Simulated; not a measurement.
# Calculated records

```
! title: Lattice dynamics of GaAs (P6_3mc)
! method: DFT LDA, scalar-relativistic, plane waves, PAW; PAW set soft_1
! program: unnamed code
! settings of one run: cutoff 420 eV, 18×18×12 k-mesh, fixed occupations, PAW set soft 1
! cost: 6 runs, 77 min in all on 4 threads of Arm Neoverse V2, shared host (the runs of this entry)
! notes: The program’s warnings: field response mesh resolution. With the field response the log warns that the k mesh is coarse for the force constants too, so the frequencies may not be converged. The PAW files were made for PBE and serve the other functionals too. With the macroscopic field of the longitudinal modes the top of the zone-centre spectrum lies at 286 cm⁻¹, against 270 cm⁻¹ without it. These are harmonic frequencies at zero temperature: anharmonic shifts, linewidths and thermal expansion are left out.
! space group after relaxation (within 0.01 Å): P6_3mc
! volume per atom: 22.0 Å³
! gap on the k-mesh: 0.499 eV
! highest optical mode at the zone centre (no LO-TO term): 270 cm⁻¹
! top of the zone-centre spectrum with the field: 286 cm⁻¹
! lowest optical zone-centre mode: 55.7 cm⁻¹
! mean high-frequency dielectric constant: 13.1
! mean static dielectric constant: 14.8
! largest Born charge (third of the trace): 1.98 e
! imaginary modes at Γ (the only wavevector solved): none
CELL_PARAMETERS angstrom
3.94778 0.00000 0.00000
-1.97389 3.41888 0.00000
0.00000 0.00000 6.51230
ATOMIC_POSITIONS crystal
Ga 0.33333 0.66667 0.00008
Ga 0.66667 0.33333 0.50008
As 0.33333 0.66667 0.37392
As 0.66667 0.33333 0.87392
```

[Logs are printed without paths, hosts, clocks, repeated set-up lines and the standing remarks that a program may print on its own settings, such as how far it seeks lower states.]

[Hosts, paths, dates, database ids (printed as entryN), source tags and the programs' standing remarks are cut or masked in the printed files.]
